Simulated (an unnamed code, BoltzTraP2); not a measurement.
**Band extrema and thermoelectric coefficients of NaHF2**

Aim: where do the bands of NaHF2 have their extrema, how heavy are electrons and holes, and what Seebeck coefficient follows?

Calculated with the unnamed code; DFT PBEsol, scalar-relativistic, plane waves, PAW.

## Step 1: The structure

The structure is trigonal, space group R-3m (No. 166). Conventional cell: a = 3.474 Å, b = 3.474 Å, c = 13.750 Å, α = 90.00°, β = 90.00°, γ = 120.00°. Nearest to Na lie 6 F at 2.32 Å. H has 2 F at 1.13 Å nearest. F has 1 H at 1.13 Å and 3 Na at 2.32 Å nearest. Farther neighbours and most contacts between anions are not listed.

## Step 2: A first look on a coarse mesh

A coarse mesh with broad smearing shows cheaply whether there is a gap and how far the cell is from rest. The later settings follow from it.

input.yaml

```yaml
crystal:
  lattice:
    - [1.737, 1.002857, 4.583333]
    - [-1.737, 1.002857, 4.583333]
    - [0.0, -2.005715, 4.583333]
  atoms:
    - { symbol: Na, position: [1.0, 0.0, 0.0] }
    - { symbol: H, position: [0.5, 0.5, 0.5] }
    - { symbol: F, position: [0.4176, 0.4176, 0.4176] }
    - { symbol: F, position: [0.5824, 0.5824, 0.5824] }
kpoints:
  mp_grid: { grid: [6, 6, 6] }
hamiltonian:
  xc: pbesol
scf:
  occupations: { method: gaussian, width: 0.1 }
output:
  forces: true
  stress: true
  eigenvalues: true
```

Command:

```
$ dft run input.yaml --threads 2 --pin off --max-ram 5120MiB --backend cpu --events-out ev --progress --plain --runs-dir out
```

Numbers of over 12 decimals in the logs are rounded to 6 here.

Log:

```text
basis.fft_grid_basis auto: the FFT boxes are laid along the combinations [[1, 0, -1], [0, 1, -1], [0, 0, 1]] of the cell's own vectors, 3.474, 3.474 and 5.003 Å long. The dense box has 24×24×36 points. Along the cell's own vectors, as sized, it would have 36×36×36, 2.25 times as many. Of the 12 symmetry operations that the crystal satisfies within crystal.symmetry.tolerance (time reversal apart; of a slab, those that [...]
Engine: dft, aarch64-unknown-linux-gnu
Pseudopotentials: kind: paw
Pseudopotential: Na, paw, valence charge 9, recommended cutoff 420 eV (normal), Na.paw
Pseudopotential: H, paw, valence charge 1, recommended cutoff 420 eV (normal), H.paw
Pseudopotential: F, paw, valence charge 7, recommended cutoff 420 eV (normal), F.paw
Functional definition: PBEsol
  exchange = pbesol_x
  correlation = pbesol_c
Crystal: 4 atoms, lattice volume = 47.904 Å³
Basis set: ecut = 420 eV, 957 PW (Γ), FFT grids on a1−a3, a2−a3, a3, exchange–correlation on 48×48×72 points (8 copies of the dense FFT grid, shifted against one another)
Bands: 16, of which v1, the nominal top of the filled ones, is band 12 counted from 1 (11 counted from 0)
Symmetry: 12 space group operations
Space group: R-3m (ITA 166), of the structure as read, at distance tolerance 3.6e-5 Å
k-points: 32 of 216
Non-local potential: Na, projectors of the file, l = 0: 3, l = 1: 2, l = 2: 1
Non-local potential: H, projectors of the file, l = 0: 2, l = 1: 1
Non-local potential: F, projectors of the file, l = 0: 2, l = 1: 2, l = 2: 1
PAW form: soft (Blöchl's): semilocal exchange-correlation on the pseudo side does not see the compensation charge
PAW frozen core: Na, regenerated for the run's functional, and the local potential with it (the file was generated under x = pbe(κ = 0.804, μ = 0.219515), c = pbe(β = 0.066725))
PAW frozen core: F, regenerated for the run's functional, and the local potential with it (the file was generated under x = pbe(κ = 0.804, μ = 0.219515), c = pbe(β = 0.066725))
PAW one-centre angular grid: Na, 110 points (default); XC on 64 Gauss nodes
PAW one-centre angular grid: H, 110 points (default); XC on 64 Gauss nodes
PAW one-centre angular grid: F, 110 points (default); XC on 64 Gauss nodes
Initial density: superposition of atomic densities (neutral atoms: chi_scale 0, normalization atom), corrected by the library's trained network
Initial wavefunctions: pseudopotential atomic-orbital guess
Functional: x = pbesol(κ = 0.804, μ = 0.123457), c = pbesol(β = 0.046)
SCF iter   1: F=—  HF=-3095.910741 eV  |F-HF|=—  |Δ(HF+E_count)|=         —  Δρ=9.41e-3  dr2=2.26e-2  ethr=1.77e-3  ⟨swp⟩=5.0  Hψ=2677  notcnv=0
preconditioner: auto → none  [insulator: Δε(μ)=6.772 eV  Ē_g=22.323 eV  σ=0.100 eV  W_gap=1.00  n_scr=14 (ndim 8)  ℏωp=25.2 eV  f_vac=0.263  D(μ)=0.00/eV (n_scr^D=0)  ε∞_Penn≈2.3]
SCF iter   2: F=—  HF=-3095.904867 eV  |F-HF|=—  |Δ(HF+E_count)|=   5.87e-3  Δρ=3.29e-3  dr2=2.83e-3  ethr=9.41e-5  ⟨swp⟩=2.0  Hψ=1222  notcnv=0
SCF iter   3: F=—  HF=-3095.904074 eV  |F-HF|=—  |Δ(HF+E_count)|=   7.93e-4  Δρ=6.62e-4  dr2=5.88e-5  ethr=1.18e-5  ⟨swp⟩=2.0  Hψ=817  notcnv=0
SCF iter   4: F=—  HF=-3095.904187 eV  |F-HF|=—  |Δ(HF+E_count)|=   1.13e-4  Δρ=1.59e-4  dr2=2.87e-6  ethr=2.45e-7  ⟨swp⟩=3.0  Hψ=990  notcnv=0
iter 5 did not close the SCF: its close was put off for the readings that it lacked (scf_convergence_deferred on its scf_iter line)
SCF iter   5: F=-3095.904201 eV  HF=-3095.904200 eV  |F-HF|=2.32e-7  |Δ(HF+E_count)|=   1.36e-5  Δρ=1.97e-5  dr2=5.95e-8  ethr=1.20e-8  ⟨swp⟩=2.0  Hψ=860  notcnv=0
SCF iter   6: F=-3095.904201 eV  HF=-3095.904201 eV  |F-HF|=2.15e-9  |Δ(HF+E_count)|=   2.52e-7  Δρ=2.42e-6  dr2=1.63e-9  ethr=2.48e-10  ⟨swp⟩=3.0  Hψ=2041  notcnv=0
SCF 1 converged in 6 iterations: F = -3095.904201 eV  dr2 = 1.63e-9
  greatest PAW one-centre occupation: 0.999 electrons in one spin orbital (limit 2), on the Na atom at site 0 (counted from 0), in its partial waves of l = 0
SCF converged after 6 iterations
Free energy (F): -3095.904201 eV
Harris-Foulkes:  -3095.904201 eV  (|F-HF|=2.15e-9)
Internal energy: -3095.904201 eV  (E = F + TS)
E sigma→0 (E₀):  -3095.904201 eV
Fermi energy:    1.696052 eV
--- Per-component energies (eV) ---
  E_band       = -339.347620
  E_kinetic    = 547.694859
  E_local      = -2671.888410  (includes V_loc(G=0)·N_el)
  E_nonlocal   = 265.243969
  E_hartree    = 977.747967
  E_xc         = -204.861723
  E_vxc        = -264.391099  (∫ρ·V_xc dr)
  E_paw        = -641.562416  (= ΣΔE_a)
  E_vpaw       = -171.505372  (= ΣTr[D̂ρ^β])
  E_aug_tail   = 0.003243  (compensation charges beyond the density's cutoff)
  E_ewald      = -1368.421269
  E_core_change = 0.139579  (= ΣΔE_core)
  E_smearing   = -0.000000  (= −TS)
  E_closure    = 0.000000  (closes the sum)
  Σ components = -3095.904201   (vs F -3095.904201, Δ=0.00e0)
--- Forces (eV/Å), atoms counted from 1 ---
  atom   1  Na     0.00000000    -0.00000000     0.00000000
  atom   2  H      0.00000000    -0.00000000     0.00000000
  atom   3  F     -0.00000000     0.00000001    -0.28011083
  atom   4  F      0.00000000    -0.00000001     0.28011083
  max |Σ_I F_I| component: 5.55e-17 eV/Å
--- Stress (GPa, compression-positive) ---
       -0.075830       0.000000      -0.000000
        0.000000      -0.075830      -0.000000
        0.000000      -0.000000       1.677831
  P = ⅓ Tr σ = 0.5087 GPa (5.087 kbar)
--- Band table (eV; the first three rows and the last of 32) ---
  k-point 0: bands = [... 8 lower, -2.2798, -1.9893, -1.9893, -1.9171, 5.1519, 11.4444, 12.6013, 15.9489]
  k-point 1: bands = [... 8 lower, -2.3207, -2.1293, -2.0124, -1.8961, 5.8715, 11.6105, 12.9372, 14.9133]
  k-point 2: bands = [... 8 lower, -2.4018, -2.2561, -2.0583, -2.0063, 7.5793, 11.5466, 12.9766, 13.6538]
  k-point 31: bands = [... 8 lower, -2.4876, -2.4876, -1.7608, -1.7608, 6.9174, 7.9929, 14.7003, 17.4127]
```

Elapsed: 1.8 s, on 2 threads of Arm Neoverse N1, shared host; peak memory 0.28 GiB.

Numbers from this step:

- free energy: -3095.9042 eV
- pressure: 0.5087 GPa
- energy per atom: -773.9761 eV
- volume per atom: 11.98 Å³
- VBM k: -0.5, -0.5, -0.5
- CBM k: 0, 0, 0
- gap on the ground-state mesh: 6.913 eV
- direct gap on the ground-state mesh: 7.069 eV

Force by atom:

```csv
atom,x (eV/Å),y (eV/Å),z (eV/Å),size
Na1,0.000,0.000,0.000,0.000
H2,0.000,0.000,0.000,0.000
F3,0.000,0.000,-0.280,0.280
F4,0.000,0.000,0.280,0.280
```

The cell starts near rest (0.5 GPa), and the mesh shows a gap of 6.91 eV.

## Step 3: Relaxation

Gaps and masses hang on the geometry, which is therefore relaxed at this level first.

input.yaml, the sections that differ from step 2:

```yaml
kpoints:
  mp_grid: { grid: [9, 9, 9] }
scf:
  occupations: { method: gaussian, width: 0.02 }
output:
  forces: true
  stress: true
  eigenvalues: true
  write_density: true
  write_potential: true
  elf: true
  volumetric_format: npy
relax:
  adjacent_minimum: "off"
  f_tol: 0.005
  max_steps: 80
  cell: { stress_tol: 0.05 }
# crystal, hamiltonian: as in step 2
```

Log:

```text
[...]
Crystal: 4 atoms, lattice volume = 47.904 Å³
Basis set: ecut = 420 eV, 957 PW (Γ), FFT grids on a1−a2, a2, −a2+a3, exchange–correlation on 48×72×48 points (8 copies of the dense FFT grid, shifted against one another)
Bands: 16, of which v1, the nominal top of the filled ones, is band 12 counted from 1 (11 counted from 0)
Symmetry: 12 space group operations
[...]
k-points: 85 of 729
[...]
SCF iter   1: F=—  HF=-3095.910414 eV  |F-HF|=—  |Δ(HF+E_count)|=         —  Δρ=9.36e-3  dr2=2.25e-2  ethr=1.77e-3  ⟨swp⟩=6.0  Hψ=6607  notcnv=0
[...]
SCF iter   6: F=-3095.904422 eV  HF=-3095.904422 eV  |F-HF|=6.97e-9  |Δ(HF+E_count)|=   2.84e-7  Δρ=3.50e-6  dr2=3.12e-9  ethr=3.15e-10  ⟨swp⟩=6.0  Hψ=7986  notcnv=0
SCF 1 converged in 6 iterations: F = -3095.904422 eV  dr2 = 3.12e-9
[...]
relax step   1: F+E_penalty+E_count = -3095.90442206 eV  Δ(F+E_penalty+E_count) = +0.000e0 eV  max|allowed force component| = 2.801e-1 eV/Å  Δτ_max = 0.0000 Å  P = +0.515 GPa  Ω = 47.904 Å³  (6 SCF iters, dr2 threshold 1.00e-7 eV, accepted)
Crystal: 4 atoms, lattice volume = 47.956 Å³
[...]
iter 1 solved again at ethr=6.43e-7 eV; its pass at ethr=3.10e-3 eV (dr2=1.54e-4 eV) is discarded
[...]
SCF iter   4: F=-3095.906374 eV  HF=-3095.906374 eV  |F-HF|=7.61e-9  |Δ(HF+E_count)|=   1.02e-6  Δρ=1.36e-5  dr2=2.29e-8  ethr=1.67e-9  ⟨swp⟩=7.2  Hψ=8991  notcnv=0
SCF 2 converged in 4 iterations: F = -3095.906374 eV  dr2 = 2.29e-8
relax step   2: F+E_penalty+E_count = -3095.90637405 eV  Δ(F+E_penalty+E_count) = -1.952e-3 eV  max|allowed force component| = 1.099e-1 eV/Å  Δτ_max = 0.0055 Å  P = +0.169 GPa  Ω = 47.956 Å³  energy of the carried Pulay correction = -1.847e-4 eV  (4 SCF iters, dr2 threshold 4.00e-7 eV, accepted)
Crystal: 4 atoms, lattice volume = 47.953 Å³
[...]
SCF iter   4: F=-3095.906788 eV  HF=-3095.906788 eV  |F-HF|=4.87e-8  |Δ(HF+E_count)|=   4.19e-7  Δρ=8.41e-5  dr2=3.93e-7  ethr=1.67e-9  ⟨swp⟩=9.0  Hψ=9378  notcnv=0
SCF 3 converged in 4 iterations: F = -3095.906788 eV  dr2 = 3.93e-7
relax step   3: F+E_penalty+E_count = -3095.90678785 eV  Δ(F+E_penalty+E_count) = -4.138e-4 eV  max|allowed force component| = 4.020e-3 eV/Å  Δτ_max = 0.0034 Å  P = -0.019 GPa  Ω = 47.953 Å³  energy of the carried Pulay correction = -1.728e-4 eV  (4 SCF iters, dr2 threshold 4.00e-7 eV, accepted)
[...]
relax step   4: F+E_penalty+E_count = -3095.90698102 eV  Δ(F+E_penalty+E_count) = -1.932e-4 eV  max|allowed force component| = 4.113e-3 eV/Å  Δτ_max = 0.0000 Å  P = -0.015 GPa  Ω = 47.953 Å³  stress off target by 8.32e-2 GPa  SCF on the basis re-selected at this cell (its energy is not comparable with the rows above)  (5 SCF iters)
[...]
relax step   5: F+E_penalty+E_count = -3095.90697380 eV  Δ(F+E_penalty+E_count) = +7.225e-6 eV  max|allowed force component| = 4.734e-4 eV/Å  Δτ_max = 0.0011 Å  P = -0.003 GPa  Ω = 47.951 Å³  energy of the carried Pulay correction = -3.342e-5 eV  (4 SCF iters, dr2 threshold 1.73e-8 eV, accepted)
[...]
SCF iter   5: F=-3095.906993 eV  HF=-3095.906993 eV  |F-HF|=4.07e-10  |Δ(HF+E_count)|=   3.49e-9  Δρ=2.27e-7  dr2=8.04e-12  ethr=1.00e-12  ⟨swp⟩=5.9  Hψ=5642  notcnv=0
SCF 6 converged in 5 iterations: F = -3095.906993 eV  dr2 = 8.04e-12
relax step   6: F+E_penalty+E_count = -3095.90699264 eV  Δ(F+E_penalty+E_count) = -1.884e-5 eV  max|allowed force component| = 6.001e-4 eV/Å  Δτ_max = 0.0000 Å  P = -0.001 GPa  Ω = 47.951 Å³  stress off target by 3.79e-2 GPa  SCF on the basis re-selected at this cell (its energy is not comparable with the rows above)  (5 SCF iters)
[...]
SCF converged after 5 iterations
Free energy (F): -3095.906993 eV
[...]
Internal energy: -3095.906993 eV  (E = F + TS)
E sigma→0 (E₀):  -3095.906993 eV
Fermi energy:    1.675563 eV
[...]
--- Forces (eV/Å), atoms counted from 1 ---
  atom   1  Na    -0.00000000     0.00000000    -0.00000000
  atom   2  H      0.00000000     0.00000000     0.00000000
  atom   3  F      0.00000000     0.00000000    -0.00060005
  atom   4  F     -0.00000000    -0.00000000     0.00060005
  max |Σ_I F_I| component: 1.16e-18 eV/Å
--- Stress (GPa, compression-positive) ---
        0.017539       0.000000      -0.000000
        0.000000       0.017539       0.000000
       -0.000000       0.000000      -0.037856
  P = ⅓ Tr σ = -0.0009 GPa (-0.009 kbar)
--- Band table (eV; the first three rows and the last of 85) ---
  k-point 0: bands = [... 8 lower, -2.2721, -2.0106, -2.0106, -1.9377, 5.1294, 11.4401, 12.6752, 15.6672]
  k-point 1: bands = [... 8 lower, -2.2909, -2.0946, -2.0212, -1.9070, 5.4607, 11.5296, 12.8162, 15.4692]
  k-point 2: bands = [... 8 lower, -2.3388, -2.2020, -2.0484, -1.9351, 6.3414, 11.7134, 13.2061, 14.0364]
  k-point 84: bands = [... 8 lower, -2.5645, -2.5005, -1.8357, -1.7919, 7.1203, 8.2808, 14.2985, 15.7495]
--- Relaxed structure (4 steps of the walk, 4 accepted, 2 SCFs on fresh bases) ---
  F+E_penalty+E_count = -3095.90699264 eV   max|allowed force component| = 6.001e-4 eV/Å   (the final SCF, on the basis selected at the relaxed cell)
  cell:  # Å, volume = 47.9511 Å³
    - [1.738510, 1.003729, 4.579871]
    - [-1.738510, 1.003729, 4.579871]
    - [0, -2.007459, 4.579871]
  atoms:
    - { symbol: Na, position: [1.0, 0.0, 0.0] }
    - { symbol: H, position: [0.500000, 0.500000, 0.5] }
    - { symbol: F, position: [0.416875, 0.416875, 0.416875] }
    - { symbol: F, position: [0.583125, 0.583125, 0.583125] }
```

Run time: 18 s. Hardware: 2 threads; peak memory 0.36 GiB.

The steps of the relaxation:

```csv
step,energy less that of the first step (eV),largest force component (eV/Å),pressure (GPa),volume (Å³)
1,0.0000,0.2801,0.51,47.90
2,-0.0020,0.1099,0.17,47.96
3,-0.0024,0.0040,-0.02,47.95
4*,-0.0026,0.0041,-0.02,47.95
5,-0.0026,0.0005,0.00,47.95
6*,-0.0026,0.0006,0.00,47.95
```

Relaxation steps marked * repeat the geometry before them on a plane-wave basis chosen anew for their cell, so energy and pressure can jump there.

Forces are held to the 12 operations that the run works with; a distortion that breaks them can't arise in this run.

```csv
"conventional cell, symmetrised",before,after,change
a (Å),3.474,3.477,+0.1 %
b (Å),3.474,3.477,+0.1 %
c (Å),13.750,13.740,-0.1 %
volume (Å³/atom),11.98,11.99,+0.1 %
```

Final coordinates:

```cif
data_structure
_symmetry_space_group_name_H-M 'P 1'
_symmetry_Int_Tables_number 1
_cell_length_a 5.0005
_cell_length_b 5.0005
_cell_length_c 5.0005
_cell_angle_alpha 40.689
_cell_angle_beta 40.689
_cell_angle_gamma 40.689
_cell_volume 47.95
loop_
_atom_site_label
_atom_site_type_symbol
_atom_site_fract_x
_atom_site_fract_y
_atom_site_fract_z
_atom_site_occupancy
Na1 Na 0.00000 0.00000 0.00000 1
H2 H 0.50000 0.50000 0.50000 1
F3 F 0.41688 0.41688 0.41688 1
F4 F 0.58312 0.58312 0.58312 1
```

Numbers from this step:

* free energy: -3095.9070 eV
* pressure: -9.26e-4 GPa
* energy per atom: -773.9767 eV
* volume per atom: 11.99 Å³
* VBM k: 0.4444, 0.4444, 0.4444
* gap on the ground-state mesh: 6.908 eV
* direct gap on the ground-state mesh: 7.067 eV

Valence density in the ac plane of the conventional cell at fractional y = 0.000, with atoms of Na and H and F within 0.2 Å of it. It is the smooth field of the valence electrons, not physical close to the nuclei.

Values in e/Å³, 24 rows by 14 columns, each cell a mean:
```
10  6  2  0  0  0  0  0  0  0  0  0  3  8
 0  0  0  0  0  0  0  0  0  0  0  0  0  0
 0  0  0  0  0  0  0  0  0  0  0  0  0  0
 0  0  0  0  0  0  0  0  0  0  0  0  0  0
 0  0  0  0  0  0  0  0  0  0  0  0  0  0
 0  0  0  0  0  0  0  0  0  0  0  0  0  0
 0  0  0  0  0  0  0  0  0  0  0  0  0  0
 0  0  0  0  0  0  0  0  0  0  0  0  0  0
 1  1  0  0  0  0  0  0  0  0  0  0  1  1
10  7  2  1  0  0  0  0  0  0  0  1  4  8
 7  5  2  1  0  0  0  0  0  0  0  1  3  6
 1  1  0  0  0  0  0  0  0  0  0  0  1  1
 2  1  1  0  0  0  0  0  0  0  0  0  1  1
10  7  2  1  0  0  0  0  0  0  0  1  4  8
 7  4  2  1  0  0  0  0  0  0  0  1  3  5
 0  0  0  0  0  0  0  0  0  0  0  0  0  0
 0  0  0  0  0  0  0  0  0  0  0  0  0  0
 0  0  0  0  0  0  0  0  0  0  0  0  0  0
 0  0  0  0  0  0  0  0  0  0  0  0  0  0
 0  0  0  0  0  0  0  0  0  0  0  0  0  0
 0  0  0  0  0  0  0  0  0  0  0  0  0  0
 0  0  0  0  0  0  0  0  0  0  0  0  0  0
 1  1  0  0  0  0  0  0  0  0  0  0  0  1
15 10  3  0  0  0  0  0  0  0  0  1  5 12
```
Columns run along a (3.5 Å), rows up along c (13.7 Å), edges of the conventional cell, whose origin can differ from the input's. Atoms in or near the plane, at fractional coordinates: Na at (0.00, 0.00), H at (0.00, 0.50), F at (0.00, 0.42), F at (0.00, 0.58).

Electrostatic potential energy in the ac plane of the conventional cell at fractional y = 0.000, with atoms of Na and H and F within 0.2 Å of it. With pseudopotentials it is smooth inside the atoms' cores, unlike the true potential.

Ten even steps from '_' (-40 eV) to '@' (7 eV), each cell a mean:
```
__..++%%@@@@@@@@@@@@%%##--..
%%%%%%@@@@@@@@@@@@@@@@@@%%%%
@@@@@@@@@@@@@@@@@@@@@@@@@@@@
@@@@@@@@@@@@@@@@@@@@@@@@@@@@
@@@@@@@@@@@@@@@@@@@@@@@@@@@@
@@@@@@@@@@@@@@@@@@@@@@@@@@@@
@@@@@@@@@@@@@@@@@@@@@@@@@@@@
@@@@@@@@@@@@@@%%@@@@@@@@@@@@
##%%@@@@@@@@@@@@@@@@@@@@@@%%
____==@@@@@@@@@@@@@@@@%%::__
__::**@@@@@@@@@@@@@@@@%%==..
..==%%@@@@@@@@@@@@@@@@@@##--
::++%%@@@@@@@@@@@@@@@@@@##==
____==@@@@@@@@@@@@@@@@##::__
..::**@@@@@@@@@@@@@@@@%%==..
@@@@@@@@@@@@@@%%@@@@@@@@@@@@
@@@@@@@@@@@@@@@@@@@@@@@@@@@@
@@@@@@@@@@@@@@@@@@@@@@@@@@@@
@@@@@@@@@@@@@@@@@@@@@@@@@@@@
@@@@@@@@@@@@@@@@@@@@@@@@@@@@
@@@@@@@@@@@@@@@@@@@@@@@@@@@@
@@@@@@@@@@@@@@@@@@@@@@@@@@@@
**##%%@@@@@@@@@@@@@@@@%%##**
____--##@@@@@@@@@@@@%%**..__
```
Columns run along a (3.5 Å; values clipped at the 3rd and 97th percentile), rows up along c (13.7 Å), edges of the conventional cell, whose origin can differ from the input's. Atoms in or near the plane, at fractional coordinates: Na at (0.00, 0.00), H at (0.00, 0.50), F at (0.00, 0.42), F at (0.00, 0.58).

ELF in the ac plane of the conventional cell at fractional y = 0.000, with atoms of Na and H and F within 0.2 Å of it. It is the smooth field of the valence electrons, not physical close to the nuclei.

Ten even steps from '0' (0.00) to '9' (0.80), each cell a mean:
```
56520012100366
22002466531012
00002455432000
00000011100000
00000122110000
00013456542100
00001233321000
11000000000011
87631000002478
89985100026998
89875200035898
87421000001358
98532000012468
78985200036998
89974100025899
65420000001256
00000000000000
00012444432000
00012455432000
00000011100000
00001122110000
00013566542000
43201355420124
46630000001465
```
Columns run along a (3.5 Å), rows up along c (13.7 Å), edges of the conventional cell, whose origin can differ from the input's. Atoms in or near the plane, at fractional coordinates: Na at (0.00, 0.00), H at (0.00, 0.50), F at (0.00, 0.42), F at (0.00, 0.58).

## Step 4: Tighter thresholds

The runs that follow take small differences, which need a base closer to rest than an ordinary relaxation gives.

input.yaml

```yaml
crystal:
  lattice:
    - [1.7385101019, 1.0037291088, 4.5798708014]
    - [-1.7385101019, 1.0037291088, 4.5798708014]
    - [0.0, -2.0074587171, 4.5798706919]
  atoms:
    - { symbol: Na, position: [1.0, 0.0, 0.0] }
    - { symbol: H, position: [0.5, 0.5, 0.5] }
    - { symbol: F, position: [0.4168751171, 0.4168751171, 0.4168751171] }
    - { symbol: F, position: [0.5831248829, 0.5831248829, 0.5831248829] }
kpoints:
  mp_grid: { grid: [9, 9, 9] }
hamiltonian:
  xc: pbesol
scf:
  occupations: { method: fixed }
output:
  forces: true
  stress: true
  eigenvalues: true
relax:
  adjacent_minimum: "off"
  f_tol: 0.001
  max_steps: 60
  cell: { stress_tol: 0.01 }
```

Log:

```text
[...]
Crystal: 4 atoms, lattice volume = 47.951 Å³
Basis set: ecut = 420 eV, 957 PW (Γ), FFT grids on a1−a3, a2−a3, a3, exchange–correlation on 48×48×72 points (8 copies of the dense FFT grid, shifted against one another)
Bands: 16, of which v1, the nominal top of the filled ones, is band 12 counted from 1 (11 counted from 0)
Symmetry: 12 space group operations
[...]
--- Relaxed structure (3 steps of the walk, 3 accepted, 1 SCFs on fresh bases) ---
[...]
cell:  # Å, volume = 47.9626 Å³
    - [1.739325, 1.004200, 4.576678]
    - [-1.739325, 1.004200, 4.576678]
    - [0, -2.008400, 4.576678]
  atoms:
    - { symbol: Na, position: [1.000000, 0.0, 5.551115123125783e-17] }
    - { symbol: H, position: [0.500000, 0.500000, 0.500000] }
    - { symbol: F, position: [0.416821, 0.416821, 0.416821] }
    - { symbol: F, position: [0.583179, 0.583179, 0.583179] }
[key lines of the parts left out:]
SCF converged after 6 iterations
Free energy (F): -3095.907041 eV
Fermi energy:    -1.779907 eV
P = ⅓ Tr σ = 0.0045 GPa (0.045 kbar)
```

Run time: 11 s. Hardware: 2 threads; peak memory 0.35 GiB.

The steps of the relaxation:

```csv
step,energy less that of the first step (eV),largest force component (eV/Å),pressure (GPa),volume (Å³)
1,0.0000,0.0006,0.00,47.95
2,0.0000,0.0001,0.00,47.96
3,0.0001,0.0003,0.00,47.96
4*,0.0000,0.0002,0.00,47.96
```

Relaxation steps marked * repeat the geometry before them on a plane-wave basis chosen anew for their cell, so energy and pressure can jump there.

The run keeps the 12 symmetry operations that it works with, so distortions that break them were not tested.

```csv
"conventional cell, symmetrised",before,after,change
a (Å),3.477,3.479,+0.0 %
b (Å),3.477,3.479,+0.0 %
c (Å),13.740,13.730,-0.1 %
volume (Å³/atom),11.99,11.99,+0.0 %
```

This step gave:

- pressure: 0.004549 GPa
- energy per atom: -773.9768 eV
- gap on the ground-state mesh: 6.907 eV
- direct gap on the ground-state mesh: 7.065 eV

The cell grew by 0.0 % in volume.

(Continued in part 2 of 3.)

[Launcher and loader lines and one remark on files are left out of these logs.]

[Logs are printed without paths, hosts, clocks, repeated set-up lines and the standing remarks that a program may print on its own settings, such as how far it seeks lower states.]

[Hosts, paths, dates, database ids (printed as entryN), source tags and the programs' standing remarks are cut or masked in the printed files.]
